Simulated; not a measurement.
# Cost against accuracy in the optics of TiTe2

Settings are changed, step by step, from a base run on TiTe2.

Program: an electronic-structure code. Level of theory: DFT, PBE, plane-wave PAW, default files, scalar-relativistic, independent-particle optical response without local fields. Results are calculated unless marked as measured.

Most raw output is cut from this account.

### 1. The structure

Symmetry: P-3m1, No. 164, trigonal system. The conventional cell has a = 3.777 Å, b = 3.777 Å, c = 6.498 Å, α = 90.00°, β = 90.00°, γ = 120.00°. Nearest to Te lie 3 Ti at 2.77 Å. Nearest to Ti lie 6 Te at 2.77 Å. Farther neighbours and most contacts between anions are not listed.

### 2. Spectrum

The spectrum is a sum over vertical transitions between filled and empty bands at the fixed density, so many empty bands are needed.

Contents of input.yaml:

```yaml
crystal:
  lattice:
    - [3.777, 0.0, 0.0]
    - [-1.8885, 3.2709779501, 0.0]
    - [0.0, 0.0, 6.498]
  atoms:
    - { symbol: Te, position: [0.3333333333, 0.6666666667, 0.7372] }
    - { symbol: Te, position: [0.6666666667, 0.3333333333, 0.2628] }
    - { symbol: Ti, position: [0.0, 0.0, 0.0] }
kpoints:
  mp_grid: { grid: [9, 9, 5] }
scf:
  occupations: { method: fermi_dirac, width: 0.05 }
hamiltonian:
  xc: pbe
  pseudopotentials: { kind: paw }
output:
  optics:
    e_range: [0, 20]
    de: 0.05
    sigma: 0.1
    drude_damping: 0.1
    nscf_kmesh: { grid: [12, 12, 5] }
    bands: { spectra_wanted_up_to: 20 }
```

Launch:

```
> dft run input.yaml --threads 4 --pin off --max-ram 8192MiB --backend cpu --events-out ev --progress --plain --runs-dir out
```

Elapsed: 7.7 min, on 4 threads of Intel Xeon Platinum 8488C (Sapphire Rapids), shared host; peak memory 1.7 GiB; 31 min of CPU time.

Numbers from this step:

* main peak of the optical conductivity above 1 eV, first axis: 7.272 eV
* centre of weight of the strongest loss peak in the window: 17.28 eV
* Drude plasma energy, first axis: 3.447 eV
* bands summed: 67
* spectra valid up to: 28.55 eV
* program's estimate of the k-sum error in Im epsilon: 0.05 %
* electrons in the f-sum: 31.46

The Im ε has structure finer than the step of the table below, so its rows give means over 0.5 eV, whole bins alone (the curve runs from 0.3 to 20 eV). Peaks (eV: height): E ∥ x or y 0.65: 49.9; E ∥ z 2.85: 17.4, 6.80: 8.19.

Im ε against photon energy; means over each step:

| photon energy (eV) | E ∥ x or y | E ∥ z |
| --- | --- | --- |
| 1.0 | 38.3 | 9.24 |
| 1.5 | 14.2 | 10.3 |
| 2.0 | 12.1 | 10.5 |
| 2.5 | 10.7 | 13.2 |
| 3.0 | 11.2 | 16.6 |
| 3.5 | 10.5 | 14.7 |
| 4.0 | 9.63 | 10.4 |
| 4.5 | 7.87 | 8.84 |
| 5.0 | 5.72 | 7.07 |
| 5.5 | 4.29 | 6.97 |
| 6.0 | 2.99 | 5.29 |
| 6.5 | 4.25 | 6.91 |
| 7.0 | 6.65 | 7.92 |
| 7.5 | 7.20 | 6.07 |
| 8.0 | 6.18 | 4.61 |
| 8.5 | 4.36 | 4.32 |
| 9.0 | 3.67 | 3.96 |
| 9.5 | 3.27 | 3.28 |
| 10.0 | 2.42 | 2.53 |
| 10.5 | 1.92 | 2.13 |
| 11.0 | 1.66 | 1.87 |
| 11.5 | 1.65 | 1.56 |
| 12.0 | 1.59 | 1.33 |
| 12.5 | 1.23 | 0.962 |
| 13.0 | 1.06 | 0.828 |
| 13.5 | 0.905 | 0.729 |
| 14.0 | 0.669 | 0.662 |
| 14.5 | 0.537 | 0.557 |
| 15.0 | 0.445 | 0.417 |
| 15.5 | 0.374 | 0.357 |
| 16.0 | 0.319 | 0.329 |
| 16.5 | 0.270 | 0.282 |
| 17.0 | 0.239 | 0.230 |
| 17.5 | 0.222 | 0.214 |
| 18.0 | 0.201 | 0.194 |
| 18.5 | 0.186 | 0.174 |
| 19.0 | 0.185 | 0.173 |
| 19.5 | 0.164 | 0.172 |

### 3. Functional LDA

The cell stays as it is, so only the potential changes with the functional.

This step: DFT, LDA, plane-wave PAW, default files, scalar-relativistic, independent-particle optical response without local fields.

Changes to input.yaml since step 2:

```diff
@@ -14,3 +14,3 @@
 hamiltonian:
-  xc: pbe
+  xc: lda
   pseudopotentials: { kind: paw }
```

Wall time 7.8 min (4 threads); peak memory 1.7 GiB; 31 min of CPU time.

This step gave:

* main peak of the optical conductivity above 1 eV, first axis: 7.251 eV
* centre of weight of the strongest loss peak in the window: 17.24 eV
* Drude plasma energy, first axis: 3.461 eV
* spectra valid up to: 28.52 eV
* electrons in the f-sum: 31.55

The Im ε, E ∥ x or y has structure finer than the step of the table below, so its rows give means over 1 eV, whole bins alone (the curve runs from 0.3 to 20 eV). Peaks (eV: height): base run 0.7: 49.9; functional LDA 0.7: 52.6.

The runs together, line E ∥ x or y. The Im ε, E ∥ x or y by photon energy; means over each step:

| photon energy (eV) | base run | functional LDA |
| --- | --- | --- |
| 1 | 35.1 | 35.7 |
| 2 | 11.3 | 11.8 |
| 3 | 10.8 | 10.7 |
| 4 | 9.79 | 9.80 |
| 5 | 5.82 | 5.91 |
| 6 | 3.37 | 3.40 |
| 7 | 6.36 | 6.31 |
| 8 | 6.04 | 5.84 |
| 9 | 3.70 | 3.66 |
| 10 | 2.47 | 2.44 |
| 11 | 1.69 | 1.67 |
| 12 | 1.54 | 1.54 |
| 13 | 1.07 | 1.07 |
| 14 | 0.681 | 0.689 |
| 15 | 0.447 | 0.448 |
| 16 | 0.319 | 0.320 |
| 17 | 0.241 | 0.243 |
| 18 | 0.202 | 0.203 |
| 19 | 0.182 | 0.185 |

The conductivity's main peak above 1 eV goes from 7.27 to 7.25 eV, the Drude plasma energy along the first axis goes from 3.45 to 3.46 eV and the centre of weight of the strongest loss peak goes from 17.3 to 17.2 eV, at about the same cost.

### 4. Functional r2SCAN

r2SCAN is a meta-GGA; through the kinetic-energy density it tends to open gaps somewhat over a GGA.

This step: DFT, r2SCAN, plane-wave PAW, default files, scalar-relativistic, independent-particle optical response without local fields.

Changes to input.yaml since step 3:

```diff
@@ -14,3 +14,3 @@
 hamiltonian:
-  xc: lda
+  xc: r2scan
   pseudopotentials: { kind: paw }
```

It took 8.3 min on 4 threads; peak memory 2 GiB.

Numbers from this step:

```
main peak of the optical conductivity above 1 eV, first axis : 8.654 eV
Drude plasma energy, first axis                              : 3.213 eV
bands summed                                                 : 68
spectra valid up to                                          : 30.49 eV
electrons in the f-sum                                       : 33.64
```

The Im ε, E ∥ x or y has structure finer than the step of the table below, so its rows give means over 0.5 eV, whole bins alone (the curve runs from 0.3 to 20 eV). Peaks (eV: height): base run 0.65: 49.9; functional r2SCAN 0.80: 38.7, 2.85: 12.9.

The runs together, line E ∥ x or y. Im ε, E ∥ x or y against photon energy; means over each step:

| photon energy (eV) | base run | functional r2SCAN |
| --- | --- | --- |
| 1.0 | 38.3 | 34.7 |
| 1.5 | 14.2 | 19.7 |
| 2.0 | 12.1 | 8.98 |
| 2.5 | 10.7 | 10.1 |
| 3.0 | 11.2 | 11.9 |
| 3.5 | 10.5 | 9.95 |
| 4.0 | 9.63 | 9.90 |
| 4.5 | 7.87 | 8.21 |
| 5.0 | 5.72 | 5.83 |
| 5.5 | 4.29 | 4.42 |
| 6.0 | 2.99 | 3.05 |
| 6.5 | 4.25 | 2.58 |
| 7.0 | 6.65 | 3.72 |
| 7.5 | 7.20 | 5.70 |
| 8.0 | 6.18 | 6.69 |
| 8.5 | 4.36 | 6.42 |
| 9.0 | 3.67 | 4.76 |
| 9.5 | 3.27 | 3.66 |
| 10.0 | 2.42 | 3.57 |
| 10.5 | 1.92 | 2.60 |
| 11.0 | 1.66 | 2.10 |
| 11.5 | 1.65 | 1.75 |
| 12.0 | 1.59 | 1.68 |
| 12.5 | 1.23 | 1.65 |
| 13.0 | 1.06 | 1.34 |
| 13.5 | 0.905 | 1.13 |
| 14.0 | 0.669 | 0.991 |
| 14.5 | 0.537 | 0.721 |
| 15.0 | 0.445 | 0.603 |
| 15.5 | 0.374 | 0.498 |
| 16.0 | 0.319 | 0.424 |
| 16.5 | 0.270 | 0.361 |
| 17.0 | 0.239 | 0.311 |
| 17.5 | 0.222 | 0.262 |
| 18.0 | 0.201 | 0.236 |
| 18.5 | 0.186 | 0.222 |
| 19.0 | 0.185 | 0.200 |
| 19.5 | 0.164 | 0.185 |

The conductivity's main peak above 1 eV goes from 7.27 to 8.65 eV and the Drude plasma energy along the first axis goes from 3.45 to 3.21 eV, at about the same cost.

### 5. Cost and result

Times are for 4 threads of Intel Xeon Platinum 8488C (Sapphire Rapids), shared host. The series side by side:

| no. | run | Drude plasma energy, first axis (eV) | main peak of the optical conductivity above 1 eV, first axis (eV) | time | memory (GiB) |
| --- | --- | --- | --- | --- | --- |
| 1 | spectrum | 3.447 | 7.272 | 7.7 min | 1.7 |
| 2 | functional LDA | 3.461 | 7.251 | 7.8 min | 1.7 |
| 3 | functional r2SCAN | 3.213 | 8.654 | 8.3 min | 2.0 |

### 6. Outcome

```yaml
main_peak_of_the_optical_conductivity_above_1_ev_first_axis: 7.27 eV
drude_plasma_energy_first_axis: 3.45 eV
centre_of_weight_of_the_strongest_loss_peak_in_the_window_first_axis: 17.3 eV
```

The Drude plasma energy along the first axis moves most in “functional r2SCAN” (-7 %). It changes by under 1 % in “functional LDA”. Along x the bare Drude plasma energy is 3.4 eV; Re ε first rises through zero at 0.49 eV, far lower, because interband transitions screen the carriers. Im ε is 35 there, so the loss peak at that energy is weak. Across the runs of step 5 the Drude plasma energy, first axis runs from 3.21 eV (functional r2SCAN) to 3.46 eV (functional LDA). In the base run ε includes the program's bounded estimate of what the bands above those summed add. The carriers' damping of 0.1 eV is typed, not computed; at 0.8 eV the carriers give 5 % of Im ε along the first axis; the rest comes from the sum over bands, which at low energy also holds close bands and the noise of the mesh. Spin-orbit coupling is left out although heavy atoms are present. The Fermi-Dirac width of 0.05 eV acts as an electron temperature of 580 K in the carriers' term.

[Logs are printed without paths, hosts, clocks, repeated set-up lines and the standing remarks that a program may print on its own settings, such as how far it seeks lower states.]

[Hosts, paths, dates, database ids (printed as entryN), source tags and the programs' standing remarks are cut or masked in the printed files.]
